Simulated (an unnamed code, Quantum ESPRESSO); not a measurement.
# Be2C (Fm-3m): converging a phonon run, part 3 of 5

Which settings are enough for the phonons of Be2C (Fm-3m)?

Quantum ESPRESSO 7.5; DFT LDA, scalar-relativistic, plane waves, GBRV ultrasoft pseudopotentials.

So far. Step 6 (Modes with the sum rule): The rule moves no optical mode by more than 0.3 cm⁻¹. Step 7 (The LO-TO splitting (1 0 0)): The field moves one mode, from 675 to 966 cm⁻¹; the others stay. The relaxed cell has a = 4.269 Å (conventional setting).

The database entry behind the starting cell differs from later determinations by our own check (0.1 to 0.3 % short, probably kX units), so it need not match the best structure at ambient conditions.

### 9. Linear response at Γ, ecutrho 180 Ry

It starts from a fresh copy of the ground state of step 8.

ph.in

```
phonons
&INPUTPH
  prefix = 'x'
  outdir = './tmp'
  fildyn = 's.dyn'
  tr2_ph = 1.0d-18
  epsil  = .true.
/
0.000000000 0.000000000 0.000000000
```

The run is started by

```sh
OMP_NUM_THREADS=1 mpirun -n 4 ph.x -nk 4 -in ph.in > ph.out
```

What it wrote:

```text
[banners, grids, parts of the stress and lines that vanish by symmetry left out]
[banner, memory and clock lines left out]
Program PHONON v.7.5

[...]
Exchange-correlation= PZ
                           (   1   1   0   0   0   0   0)
[...]
kinetic-energy cut-off    =      45.0000  Ry
     charge density cut-off    =     180.0000  Ry
     convergence threshold     =      1.0E-18
[...]
Exchange-correlation= PZ
                           (   1   1   0   0   0   0   0)
[...]
q = (   0.0000000   0.0000000   0.0000000 )
     49 Sym.Ops. (with q -> -q+G )
     G cutoff =  148.3985  (   5329 G-vectors)     FFT grid: ( 25, 25, 25)
     number of k points=    72
[...]
Mode symmetry, O_h (m-3m)  point group:
[...]
Dielectric constant
[...]
End of electric fields calculation
          Dielectric constant in cartesian axis
          (       6.853113342      -0.000000000      -0.000000000 )
[...]
Effective charges Sum: Mean:        0.02964
[...]
Effective charges (d Force / dE) in cartesian axis with asr applied:
           atom    1  Be    Mean Z*:        1.52537
[...]
atom    2  Be    Mean Z*:        1.52537
[...]
atom    3  C     Mean Z*:       -3.05075
[...]
q = (    0.000000000   0.000000000   0.000000000 )
[...]
freq (    1) =       0.419288 [THz] =      13.985927 [cm-1]
     freq (    2) =       0.419288 [THz] =      13.985927 [cm-1]
     freq (    3) =       0.419288 [THz] =      13.985927 [cm-1]
     freq (    4) =      20.257230 [THz] =     675.708453 [cm-1]
     freq (    5) =      20.257230 [THz] =     675.708453 [cm-1]
     freq (    6) =      20.257230 [THz] =     675.708453 [cm-1]
     freq (    7) =      21.677595 [THz] =     723.086727 [cm-1]
     freq (    8) =      21.677595 [THz] =     723.086727 [cm-1]
     freq (    9) =      21.677595 [THz] =     723.086727 [cm-1]
[...]
Mode symmetry, O_h (m-3m)  point group:
     freq (   1-   3) =         14.0  [cm-1]   --> T_1u G_15  G_4- I
     freq (   4-   6) =        675.7  [cm-1]   --> T_1u G_15  G_4- I
     freq (   7-   9) =        723.1  [cm-1]   --> T_2g G_25' G_5+ R
```

Hardware: 4 MPI ranks of Arm Neoverse V1, shared host.

The highest optical mode without the LO-TO term lies at 723.1 cm⁻¹, and the lowest at 675.7 cm⁻¹.

### 10. Self-consistent run for the response, ecutrho 270 Ry

scf.in

```
&CONTROL
  calculation = 'scf'
  prefix      = 'x'
  outdir      = './tmp'
  pseudo_dir  = './pseudo'
  tprnfor     = .true.
  tstress     = .true.
/
&SYSTEM
  ibrav       = 0
  nat         = 3
  ntyp        = 2
  ecutwfc     = 45.0
  ecutrho     = 270.0
  occupations = 'fixed'
  nbnd        = 8
/
&ELECTRONS
  conv_thr         = 1.0d-12
  mixing_beta      = 0.7
  electron_maxstep = 100
/
ATOMIC_SPECIES
 Be      9.0122  Be.upf
 C      12.0110  C.upf
CELL_PARAMETERS angstrom
    -2.134737624    0.000000000    2.134737624
     0.000000000    2.134737624    2.134737624
    -2.134737624    2.134737624    0.000000000
ATOMIC_POSITIONS crystal
 Be     0.750000000   0.750000000   0.750000000
 Be     0.250000000   0.250000000   0.250000000
 C      0.000000000   0.000000000   0.000000000
K_POINTS automatic
 12 12 12 0 0 0
```

The run is started by

```sh
OMP_NUM_THREADS=1 mpirun -n 4 pw.x -nk 4 -in scf.in > scf.out
```

What it wrote:

```text
[banners, grids, parts of the stress and lines that vanish by symmetry left out]
[banner, memory and clock lines left out]
Program PWSCF v.7.5

[...]
kinetic-energy cutoff     =      45.0000  Ry
     charge density cutoff     =     270.0000  Ry
     scf convergence threshold =      1.0E-12
[...]
Exchange-correlation= SLA  PZ   NOGX NOGC
                           (   1   1   0   0   0   0   0)
[...]
48 Sym. Ops., with inversion, found
[...]
number of k points=    72
[...]
End of self-consistent calculation
[...]
highest occupied, lowest unoccupied level (ev):    10.3365   11.5408
!    total energy              =     -67.58314388 Ry
[...]
convergence has been achieved in  14 iterations
[...]
atom    1 type  1   force =    -0.00000000   -0.00000000   -0.00000000
     atom    2 type  1   force =    -0.00000000   -0.00000000    0.00000000
     atom    3 type  2   force =    -0.00000000    0.00000000   -0.00000000
     Total force =     0.000000     Total SCF correction =     0.000000
[...]
total   stress  (Ry/bohr**3)                   (kbar)     P=       -0.55
[...]
XML data file, charge density, pseudopotentials, collected wavefunctions
```

### 11. Linear response at Γ, ecutrho 270 Ry

It starts from a fresh copy of the ground state of step 10.

ph.in is that of step 9.

The run is started by

```sh
OMP_NUM_THREADS=1 mpirun -n 4 ph.x -nk 4 -in ph.in > ph.out
```

What it wrote:

```text
[banners, grids, parts of the stress and lines that vanish by symmetry left out]
[banner, memory and clock lines left out]
Program PHONON v.7.5

[...]
Exchange-correlation= PZ
                           (   1   1   0   0   0   0   0)
[...]
kinetic-energy cut-off    =      45.0000  Ry
     charge density cut-off    =     270.0000  Ry
     convergence threshold     =      1.0E-18
[...]
Exchange-correlation= PZ
                           (   1   1   0   0   0   0   0)
[...]
q = (   0.0000000   0.0000000   0.0000000 )
     49 Sym.Ops. (with q -> -q+G )
     G cutoff =  222.5977  (   9841 G-vectors)     FFT grid: ( 30, 30, 30)
     G cutoff =  148.3985  (   5329 G-vectors)  smooth grid: ( 25, 25, 25)
     number of k points=    72
[...]
Mode symmetry, O_h (m-3m)  point group:
[...]
Dielectric constant
[...]
End of electric fields calculation
          Dielectric constant in cartesian axis
[...]
Effective charges Sum: Mean:        0.02979
[...]
Effective charges (d Force / dE) in cartesian axis with asr applied:
           atom    1  Be    Mean Z*:        1.52540
[...]
atom    2  Be    Mean Z*:        1.52540
[...]
atom    3  C     Mean Z*:       -3.05080
[...]
q = (    0.000000000   0.000000000   0.000000000 )
[...]
freq (    1) =       0.419884 [THz] =      14.005815 [cm-1]
     freq (    2) =       0.419884 [THz] =      14.005815 [cm-1]
     freq (    3) =       0.419884 [THz] =      14.005815 [cm-1]
     freq (    4) =      20.251209 [THz] =     675.507616 [cm-1]
     freq (    5) =      20.251209 [THz] =     675.507616 [cm-1]
     freq (    6) =      20.251209 [THz] =     675.507616 [cm-1]
     freq (    7) =      21.678498 [THz] =     723.116867 [cm-1]
     freq (    8) =      21.678498 [THz] =     723.116867 [cm-1]
     freq (    9) =      21.678498 [THz] =     723.116867 [cm-1]
[...]
Mode symmetry, O_h (m-3m)  point group:
     freq (   1-   3) =         14.0  [cm-1]   --> T_1u G_15  G_4- I
     freq (   4-   6) =        675.5  [cm-1]   --> T_1u G_15  G_4- I
     freq (   7-   9) =        723.1  [cm-1]   --> T_2g G_25' G_5+ R
```

The highest optical mode without the LO-TO term lies at 723.1 cm⁻¹, +0.0 from the run before, and the lowest at 675.5 cm⁻¹.

### 12. Ground state, ecutrho 360 Ry

Edit scf.in of step 10 so:

```diff
@@ -13,3 +13,3 @@
   ecutwfc     = 45.0
-  ecutrho     = 270.0
+  ecutrho     = 360.0
   occupations = 'fixed'
```

The run is started by

```sh
OMP_NUM_THREADS=1 mpirun -n 4 pw.x -nk 4 -in scf.in > scf.out
```

What it wrote:

```text
[banners, grids, parts of the stress and lines that vanish by symmetry left out]
[banner, memory and clock lines left out]
Program PWSCF v.7.5

[...]
kinetic-energy cutoff     =      45.0000  Ry
     charge density cutoff     =     360.0000  Ry
     scf convergence threshold =      1.0E-12
[...]
Exchange-correlation= SLA  PZ   NOGX NOGC
                           (   1   1   0   0   0   0   0)
[...]
48 Sym. Ops., with inversion, found
[...]
number of k points=    72
[...]
End of self-consistent calculation
[...]
highest occupied, lowest unoccupied level (ev):    10.3365   11.5408
!    total energy              =     -67.58314548 Ry
[...]
convergence has been achieved in  14 iterations
[...]
atom    1 type  1   force =    -0.00000000   -0.00000000    0.00000000
     atom    2 type  1   force =     0.00000000    0.00000000   -0.00000000
     atom    3 type  2   force =     0.00000000    0.00000000   -0.00000000
     Total force =     0.000000     Total SCF correction =     0.000000
[...]
total   stress  (Ry/bohr**3)                   (kbar)     P=       -0.57
[...]
XML data file, charge density, pseudopotentials, collected wavefunctions
```

### 13. Linear response at Γ, ecutrho 360 Ry

It starts from a fresh copy of the ground state of step 12.

ph.in is that of step 11.

The run is started by

```sh
OMP_NUM_THREADS=1 mpirun -n 4 ph.x -nk 4 -in ph.in > ph.out
```

What it wrote:

```text
[banners, grids, parts of the stress and lines that vanish by symmetry left out]
[banner, memory and clock lines left out]
Program PHONON v.7.5

[...]
Exchange-correlation= PZ
                           (   1   1   0   0   0   0   0)
[...]
kinetic-energy cut-off    =      45.0000  Ry
     charge density cut-off    =     360.0000  Ry
     convergence threshold     =      1.0E-18
[...]
Exchange-correlation= PZ
                           (   1   1   0   0   0   0   0)
[...]
q = (   0.0000000   0.0000000   0.0000000 )
     49 Sym.Ops. (with q -> -q+G )
     G cutoff =  296.7970  (  15089 G-vectors)     FFT grid: ( 36, 36, 36)
     G cutoff =  148.3985  (   5329 G-vectors)  smooth grid: ( 25, 25, 25)
     number of k points=    72
[...]
Mode symmetry, O_h (m-3m)  point group:
[...]
Dielectric constant
[...]
End of electric fields calculation
          Dielectric constant in cartesian axis
[...]
Effective charges Sum: Mean:        0.02969
[...]
Effective charges (d Force / dE) in cartesian axis with asr applied:
           atom    1  Be    Mean Z*:        1.52539
[...]
atom    2  Be    Mean Z*:        1.52539
[...]
atom    3  C     Mean Z*:       -3.05078
[...]
q = (    0.000000000   0.000000000   0.000000000 )
[...]
freq (    1) =      -0.264288 [THz] =      -8.815687 [cm-1]
     freq (    2) =      -0.264288 [THz] =      -8.815687 [cm-1]
     freq (    3) =      -0.264288 [THz] =      -8.815687 [cm-1]
     freq (    4) =      20.247660 [THz] =     675.389226 [cm-1]
     freq (    5) =      20.247660 [THz] =     675.389226 [cm-1]
     freq (    6) =      20.247660 [THz] =     675.389226 [cm-1]
     freq (    7) =      21.669026 [THz] =     722.800912 [cm-1]
     freq (    8) =      21.669026 [THz] =     722.800912 [cm-1]
     freq (    9) =      21.669026 [THz] =     722.800912 [cm-1]
[...]
Mode symmetry, O_h (m-3m)  point group:
     freq (   1-   3) =         -8.8  [cm-1]   --> T_1u G_15  G_4- I
     freq (   4-   6) =        675.4  [cm-1]   --> T_1u G_15  G_4- I
     freq (   7-   9) =        722.8  [cm-1]   --> T_2g G_25' G_5+ R
```

The highest optical mode without the LO-TO term lies at 722.8 cm⁻¹, -0.3 from the run before, and the lowest at 675.4 cm⁻¹.

### 14. Self-consistent run for the response, ecutrho 450 Ry

Edit scf.in of step 12 so:

```diff
@@ -13,3 +13,3 @@
   ecutwfc     = 45.0
-  ecutrho     = 360.0
+  ecutrho     = 450.0
   occupations = 'fixed'
```

The run is started by

```sh
OMP_NUM_THREADS=1 mpirun -n 4 pw.x -nk 4 -in scf.in > scf.out
```

What it wrote:

```text
[banners, grids, parts of the stress and lines that vanish by symmetry left out]
[banner, memory and clock lines left out]
Program PWSCF v.7.5

[...]
kinetic-energy cutoff     =      45.0000  Ry
     charge density cutoff     =     450.0000  Ry
     scf convergence threshold =      1.0E-12
[...]
Exchange-correlation= SLA  PZ   NOGX NOGC
                           (   1   1   0   0   0   0   0)
[...]
48 Sym. Ops., with inversion, found
[...]
number of k points=    72
[...]
End of self-consistent calculation
[...]
highest occupied, lowest unoccupied level (ev):    10.3365   11.5408
!    total energy              =     -67.58314581 Ry
[...]
convergence has been achieved in  14 iterations
[...]
atom    1 type  1   force =    -0.00000000   -0.00000000   -0.00000000
     atom    2 type  1   force =     0.00000000    0.00000000    0.00000000
     atom    3 type  2   force =    -0.00000000   -0.00000000    0.00000000
     Total force =     0.000000     Total SCF correction =     0.000000
[...]
total   stress  (Ry/bohr**3)                   (kbar)     P=       -0.56
[...]
XML data file, charge density, pseudopotentials, collected wavefunctions
```

### 15. Zone-centre response, ecutrho 450 Ry

It starts from a fresh copy of the ground state of step 14.

ph.in is that of step 13.

The run is started by

```sh
OMP_NUM_THREADS=1 mpirun -n 4 ph.x -nk 4 -in ph.in > ph.out
```

What it wrote:

```text
[banners, grids, parts of the stress and lines that vanish by symmetry left out]
[banner, memory and clock lines left out]
Program PHONON v.7.5

[...]
Exchange-correlation= PZ
                           (   1   1   0   0   0   0   0)
[...]
kinetic-energy cut-off    =      45.0000  Ry
     charge density cut-off    =     450.0000  Ry
     convergence threshold     =      1.0E-18
[...]
Exchange-correlation= PZ
                           (   1   1   0   0   0   0   0)
[...]
q = (   0.0000000   0.0000000   0.0000000 )
     49 Sym.Ops. (with q -> -q+G )
     G cutoff =  370.9962  (  21187 G-vectors)     FFT grid: ( 40, 40, 40)
     G cutoff =  148.3985  (   5329 G-vectors)  smooth grid: ( 25, 25, 25)
     number of k points=    72
[...]
Mode symmetry, O_h (m-3m)  point group:
[...]
Dielectric constant
[...]
End of electric fields calculation
          Dielectric constant in cartesian axis
[...]
Effective charges Sum: Mean:        0.02971
[...]
Effective charges (d Force / dE) in cartesian axis with asr applied:
           atom    1  Be    Mean Z*:        1.52539
[...]
atom    2  Be    Mean Z*:        1.52539
[...]
atom    3  C     Mean Z*:       -3.05078
[...]
q = (    0.000000000   0.000000000   0.000000000 )
[...]
freq (    1) =      -0.288159 [THz] =      -9.611966 [cm-1]
     freq (    2) =      -0.288159 [THz] =      -9.611966 [cm-1]
     freq (    3) =      -0.288159 [THz] =      -9.611966 [cm-1]
     freq (    4) =      20.247497 [THz] =     675.383803 [cm-1]
     freq (    5) =      20.247497 [THz] =     675.383803 [cm-1]
     freq (    6) =      20.247497 [THz] =     675.383803 [cm-1]
     freq (    7) =      21.668835 [THz] =     722.794528 [cm-1]
     freq (    8) =      21.668835 [THz] =     722.794528 [cm-1]
     freq (    9) =      21.668835 [THz] =     722.794528 [cm-1]
[...]
Mode symmetry, O_h (m-3m)  point group:
     freq (   1-   3) =         -9.6  [cm-1]   --> T_1u G_15  G_4- I
     freq (   4-   6) =        675.4  [cm-1]   --> T_1u G_15  G_4- I
     freq (   7-   9) =        722.8  [cm-1]   --> T_2g G_25' G_5+ R
```

The highest optical mode without the LO-TO term lies at 722.8 cm⁻¹, -0.0 from the run before, and the lowest at 675.4 cm⁻¹.

### 16. Self-consistent run for the response, ecutrho 540 Ry

Edit scf.in of step 14 so:

```diff
@@ -13,3 +13,3 @@
   ecutwfc     = 45.0
-  ecutrho     = 450.0
+  ecutrho     = 540.0
   occupations = 'fixed'
```

The run is started by

```sh
OMP_NUM_THREADS=1 mpirun -n 4 pw.x -nk 4 -in scf.in > scf.out
```

What it wrote:

```text
[banners, grids, parts of the stress and lines that vanish by symmetry left out]
[banner, memory and clock lines left out]
Program PWSCF v.7.5

[...]
kinetic-energy cutoff     =      45.0000  Ry
     charge density cutoff     =     540.0000  Ry
     scf convergence threshold =      1.0E-12
[...]
Exchange-correlation= SLA  PZ   NOGX NOGC
                           (   1   1   0   0   0   0   0)
[...]
48 Sym. Ops., with inversion, found
[...]
number of k points=    72
[...]
End of self-consistent calculation
[...]
highest occupied, lowest unoccupied level (ev):    10.3365   11.5408
!    total energy              =     -67.58314397 Ry
[...]
convergence has been achieved in  14 iterations
[...]
atom    1 type  1   force =    -0.00000000    0.00000000   -0.00000000
     atom    2 type  1   force =    -0.00000000   -0.00000000   -0.00000000
     atom    3 type  2   force =     0.00000000    0.00000000   -0.00000000
     Total force =     0.000000     Total SCF correction =     0.000000
[...]
total   stress  (Ry/bohr**3)                   (kbar)     P=       -0.56
[...]
XML data file, charge density, pseudopotentials, collected wavefunctions
```

Hardware: 4 MPI ranks.

### 17. Zone-centre response, ecutrho 540 Ry

It starts from a fresh copy of the ground state of step 16.

ph.in is that of step 15.

The run is started by

```sh
OMP_NUM_THREADS=1 mpirun -n 4 ph.x -nk 4 -in ph.in > ph.out
```

What it wrote:

```text
[banners, grids, parts of the stress and lines that vanish by symmetry left out]
[banner, memory and clock lines left out]
Program PHONON v.7.5

[...]
Exchange-correlation= PZ
                           (   1   1   0   0   0   0   0)
[...]
kinetic-energy cut-off    =      45.0000  Ry
     charge density cut-off    =     540.0000  Ry
     convergence threshold     =      1.0E-18
[...]
Exchange-correlation= PZ
                           (   1   1   0   0   0   0   0)
[...]
q = (   0.0000000   0.0000000   0.0000000 )
     49 Sym.Ops. (with q -> -q+G )
     G cutoff =  445.1955  (  27725 G-vectors)     FFT grid: ( 45, 45, 45)
     G cutoff =  148.3985  (   5329 G-vectors)  smooth grid: ( 25, 25, 25)
     number of k points=    72
[...]
Mode symmetry, O_h (m-3m)  point group:
[...]
Dielectric constant
[...]
End of electric fields calculation
          Dielectric constant in cartesian axis
[...]
Effective charges Sum: Mean:        0.02970
[...]
Effective charges (d Force / dE) in cartesian axis with asr applied:
           atom    1  Be    Mean Z*:        1.52539
[...]
atom    2  Be    Mean Z*:        1.52539
[...]
atom    3  C     Mean Z*:       -3.05078
[...]
q = (    0.000000000   0.000000000   0.000000000 )
[...]
freq (    1) =      -0.640851 [THz] =     -21.376490 [cm-1]
     freq (    2) =      -0.640851 [THz] =     -21.376490 [cm-1]
     freq (    3) =      -0.640851 [THz] =     -21.376490 [cm-1]
     freq (    4) =      20.242044 [THz] =     675.201911 [cm-1]
     freq (    5) =      20.242044 [THz] =     675.201911 [cm-1]
     freq (    6) =      20.242044 [THz] =     675.201911 [cm-1]
     freq (    7) =      21.654863 [THz] =     722.328484 [cm-1]
     freq (    8) =      21.654863 [THz] =     722.328484 [cm-1]
     freq (    9) =      21.654863 [THz] =     722.328484 [cm-1]
[...]
Mode symmetry, O_h (m-3m)  point group:
     freq (   1-   3) =        -21.4  [cm-1]   --> T_1u G_15  G_4- I
     freq (   4-   6) =        675.2  [cm-1]   --> T_1u G_15  G_4- I
     freq (   7-   9) =        722.3  [cm-1]   --> T_2g G_25' G_5+ R
```

The highest optical mode without the LO-TO term lies at 722.3 cm⁻¹, -0.5 from the run before, and the lowest at 675.2 cm⁻¹.

### 18. The series together: ecutrho/ecutwfc

No sum rule. Series, by row:

```
ecutrho/ecutwfc  mode 1 (cm⁻¹)  mode 2 (cm⁻¹)  mode 3 (cm⁻¹)  mode 4 (cm⁻¹)  mode 5 (cm⁻¹)  mode 6 (cm⁻¹)  mode 7 (cm⁻¹)  mode 8 (cm⁻¹)  mode 9 (cm⁻¹)  mean ε∞  pressure (GPa)
              4          13.99          13.99          13.99          675.7          675.7          675.7          723.1          723.1          723.1    6.853           -0.05
              6          14.01          14.01          14.01          675.5          675.5          675.5          723.1          723.1          723.1    6.853           -0.06
              8          -8.82          -8.82          -8.82          675.4          675.4          675.4          722.8          722.8          722.8    6.853           -0.06
             10          -9.61          -9.61          -9.61          675.4          675.4          675.4          722.8          722.8          722.8    6.853           -0.06
             12         -21.38         -21.38         -21.38          675.2          675.2          675.2          722.3          722.3          722.3    6.853           -0.06
```

Shifts of the modes along the series. Table of frequency less that of the tightest run by ecutrho/ecutwfc:

```
ecutrho/ecutwfc  optical mode 1 (cm⁻¹)  optical mode 4 (cm⁻¹)
           4.00                   0.51                   0.76
           6.00                   0.31                   0.79
           8.00                   0.19                   0.47
          10.00                   0.18                   0.46
          12.00                      0                      0
```

The optical modes lie up to 0.8 cm⁻¹ from the reference run of the series, and 0.46 cm⁻¹ in the run next to it. These are the frequencies of ph.x before the sum rule.

(Part 3 of 5 ends here.)

[Host names and launcher messages were left out of these logs when they were recorded.]

[Logs are printed without paths, hosts, clocks, repeated set-up lines and the standing remarks that a program may print on its own settings, such as how far it seeks lower states.]

[Hosts, paths, dates, database ids (printed as entryN), source tags and the programs' standing remarks are cut or masked in the printed files.]
